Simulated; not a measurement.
# How well the gap of SrZrS3 (Pnma) can be computed, part 2 of 2

Wanted: the gap of SrZrS3 (Pnma) by functionals, hybrids and G0W0, carried to the basis limit, with what remains uncertain.

Density functionals, hybrids, G0W0, plane waves, PAW. Known limits of the many-body steps: not at the basis limit; no spin-orbit coupling; coarse k mesh.

So far. Step 9 (G0W0, 2×4×2 mesh, 1349 empty bands, screening to 120 eV): Against the run with 2×4×2 mesh, 627 empty bands, screening to 72 eV, the gap moves by +0.11 eV. Step 10 (G0W0@HSE06, 2×4×2 mesh, 627 empty bands, screening to …): Against the run with 2×4×2 mesh, 627 empty bands, screening to 72 eV on LDA, the gap moves by +0.35 eV, while the start moved by +0.93 eV.

In doubt: masses and optical values from hybrid runs of this build are listed as unsure (steps 10, 13), which bears on the screening that GW takes from such a start.

## (11) G0W0@LDA, 2×4×2 mesh, 627 empty bands, screening to 72 eV, plasmon pole

A plasmon pole stands in for the full frequency dependence of the screening; this run shows what that costs in accuracy.

This step: G0W0 on LDA, plane waves, PAW.

Contents of input.yaml:

```yaml
crystal:
  lattice:
    - [8.504, 0.0, 0.0]
    - [0.0, 3.82, 0.0]
    - [0.0, 0.0, 13.917]
  atoms:
    - { symbol: Sr, position: [0.0639569383, 0.25, 0.1809669861] }
    - { symbol: Sr, position: [0.9360430617, 0.75, 0.8190330139] }
    - { symbol: Sr, position: [0.5639569383, 0.25, 0.3190330139] }
    - { symbol: Sr, position: [0.4360430617, 0.75, 0.6809669861] }
    - { symbol: Zr, position: [0.6733195468, 0.75, 0.0554089213] }
    - { symbol: Zr, position: [0.1733195468, 0.75, 0.4445910787] }
    - { symbol: Zr, position: [0.8266804532, 0.25, 0.5554089213] }
    - { symbol: Zr, position: [0.3266804532, 0.25, 0.9445910787] }
    - { symbol: S, position: [0.6626736242, 0.75, 0.4842720432] }
    - { symbol: S, position: [0.2073510717, 0.25, 0.7845789962] }
    - { symbol: S, position: [0.4866046753, 0.25, 0.1053468256] }
    - { symbol: S, position: [0.9866046753, 0.25, 0.3946531744] }
    - { symbol: S, position: [0.3373263758, 0.25, 0.5157279568] }
    - { symbol: S, position: [0.0133953247, 0.75, 0.6053468256] }
    - { symbol: S, position: [0.1626736242, 0.75, 0.0157279568] }
    - { symbol: S, position: [0.7073510717, 0.25, 0.7154210038] }
    - { symbol: S, position: [0.2926489283, 0.75, 0.2845789962] }
    - { symbol: S, position: [0.7926489283, 0.75, 0.2154210038] }
    - { symbol: S, position: [0.8373263758, 0.25, 0.9842720432] }
    - { symbol: S, position: [0.5133953247, 0.75, 0.8946531744] }
kpoints:
  mp_grid: { grid: [2, 4, 2] }
hamiltonian:
  xc: lda
scf:
  occupations: { method: fixed }
gw:
  n_empty_bands: 627
  ecut_chi: 72
  qp_bands: [v2, c2]
  qp_kpoints: band_edges
  screening: { model: godby_needs }
```

Started as:

```bash
$ dft run input.yaml --threads 32 --pin off --max-ram 129024MiB --backend cuda --events-out ev --progress --plain --runs-dir out --devices 1 --max-vram 157GiB  # rebuilt from the run's record
```

It took 16 s on 1 × NVIDIA GB200 with 32 threads of Arm Neoverse V2, shared host; peak memory 3.7 GiB.

This step gave:

```
bands summed                                 : 707
plasmon-pole fit frequency                   : 22.09 eV
RPA ε∞ on this mesh (eigenvalues)            : 7.171, 7.464, 10.57
plane waves in the screening matrix          : 641
G0W0 gap on the mesh                         : 1.224 eV
k of the valence top                         : 0, 0, 0
k of the conduction bottom                   : 0, 0, 0
starting gap on the mesh                     : 0.3730 eV
least direct G0W0 gap on the computed points : 1.224 eV
```

Against the run with 2×4×2 mesh, 627 empty bands, screening to 72 eV, the gap moves by +0.002 eV.

## (12) G0W0@LDA, 2×4×2 mesh, 627 empty bands, screening to 72 eV, hard PAW files

Other atomic data (hard PAW) test the pseudisation: the cutoff goes from 420 to 510 eV, with the same valence electrons.

input.yaml: that of step 11 with these lines changed.

```diff
@@ -30,2 +30,3 @@
   xc: lda
+  pseudopotentials: { kind: paw, source: dft }
 scf:
@@ -37,2 +38,2 @@
   qp_kpoints: band_edges
-  screening: { model: godby_needs }
+  screening: { model: contour_deformation }
```

The job ended after 23 s (1 × NVIDIA GB200 with 32 threads; peak memory 4.3 GiB; 72 s of CPU time).

Numbers from this step:

```
bands summed                                 : 707
RPA ε∞ on this mesh (eigenvalues)            : 7.167, 7.460, 10.56
plane waves in the screening matrix          : 641
G0W0 gap on the mesh                         : 1.220 eV
k of the valence top                         : 0, 0, 0
k of the conduction bottom                   : 0, 0, 0
starting gap on the mesh                     : 0.3742 eV
least direct G0W0 gap on the computed points : 1.220 eV
```

Against the run with 2×4×2 mesh, 627 empty bands, screening to 72 eV, the gap moves by −0.001 eV.

## (13) G0W0@PBE0, 2×4×2 mesh, 627 empty bands, screening to 72 eV

This step: G0W0 on PBE0, plane waves, PAW.

input.yaml: that of step 12 with these lines changed.

```diff
@@ -29,4 +29,3 @@
 hamiltonian:
-  xc: lda
-  pseudopotentials: { kind: paw, source: dft }
+  xc: pbe0
 scf:
```

Wall time 73 s (1 × NVIDIA GB200 with 32 threads); peak memory 4.7 GiB; 4.6 min of CPU time.

Numbers from this step:

```yaml
bands_summed: 707
rpa_eps_infinity_on_this_mesh_eigenvalues: 4.810, 4.851, 5.890
plane_waves_in_the_screening_matrix: 641
g0w0_gap_on_the_mesh: 1.756 eV
k_of_the_valence_top: 0, 0, 0
k_of_the_conduction_bottom: 0, 0, 0
starting_gap_on_the_mesh: 1.987 eV
least_direct_g0w0_gap_on_the_computed_points: 1.756 eV
```

Against the run with 2×4×2 mesh, 627 empty bands, screening to 72 eV on HSE06, the gap moves by +0.19 eV, while the start moved by +0.69 eV.

## (14) The ladder

Times are wall times on 1 × NVIDIA GB200 with 32 threads of Arm Neoverse V2, shared host, good to a factor of about two. G0W0 rows are gaps on the mesh, lowered by the amount that the mesh misses the start's edges, a rough step that assumes the same correction there.

```csv
level,gap (eV),least direct gap (eV),time
LDA,0.38,0.38,3.3 s
LDA+SOC,0.38,0.38,3.2 s
HSE06,1.30,1.30,14 s
PBE0,1.99,1.99,13 s
G0W0@LDA (221 empty bands),1.18,-,8.2 s
G0W0@LDA (627 empty bands),1.22,-,18 s
G0W0@LDA (1349 empty bands),1.33,-,51 s
G0W0@HSE06 (627 empty bands),1.57,-,73 s
"G0W0@LDA (627 empty bands, plasmon pole)",1.22,-,16 s
"G0W0@LDA (627 empty bands, hard PAW)",1.22,-,23 s
G0W0@PBE0 (627 empty bands),1.76,-,73 s
```

## (15) Adding up the best estimate

```csv
term,eV,running total (eV)
"G0W0 on the mesh, top rung",1.332,1.332
"to the limit, by a line in one over the bands through the two top rungs",+0.108,1.441
"spin-orbit change, from LDA",−0.004,1.437
```

Changes that are not added in, each against a run with equal bands and cutoff:

```csv
change,eV
start HSE06,+0.35
plasmon pole in place of full frequency,+0.002
hard PAW files,−0.001
start PBE0,+0.53
```

## (16) What came out

```json
{
  "LDA gap": "0.38 eV, direct",
  "HSE06": "1.30 eV",
  "PBE0": "1.99 eV",
  "G0W0, top rung on the mesh": "1.33 eV",
  "best estimate, G0W0@LDA with spin-orbit change": "1.44 eV",
  "GW settings of the top rung": "2×4×2 mesh, 1349 empty bands, screening to 120 eV",
  "known limits": "one-shot GW, static lattice; one k mesh, untested; coarse k mesh"
}
```

In words: The best estimate for G0W0@LDA is 1.44 eV, direct on the mesh, against 0.38 eV at the start (both with spin-orbit coupling). The pair of rungs below gives a limit −0.19 eV away. Of the changes left open the largest, +0.53 eV, comes from starting at PBE0. Among the functionals HSE06 comes nearest: −0.14 eV from the estimate. That ranking leans on the start chosen for G0W0. The RPA ε∞ on the GW mesh averages 8.4 against 8.2 from perturbation theory, which takes a denser mesh of its own and holds the xc response as well. All runs took 5.2 min, 85 % of it in G0W0. The 2×4×2 mesh is coarse for this cell (its supercell is 15 Å along the shortest edge). The RPA ε∞ on it, from the LDA start, is 7.16, 7.45 and 10.56; such meshes misread the long-range screening, most where the gap is narrow.

[Paths, hosts, dates, memory and timing lines, banners, echoed tables and standing remarks are left out of the program output.]

[Logs are printed without paths, hosts, clocks, repeated set-up lines and the standing remarks that a program may print on its own settings, such as how far it seeks lower states.]

[Runs of the session that timed out or met a known fault of the program may be left out.]

[Cells called generated may have been cut or substituted from an entry of the Crystallography Open Database or the Materials Project.]

[Hosts, paths, dates, database ids (printed as entryN), source tags and the programs' standing remarks are cut or masked in the printed files.]
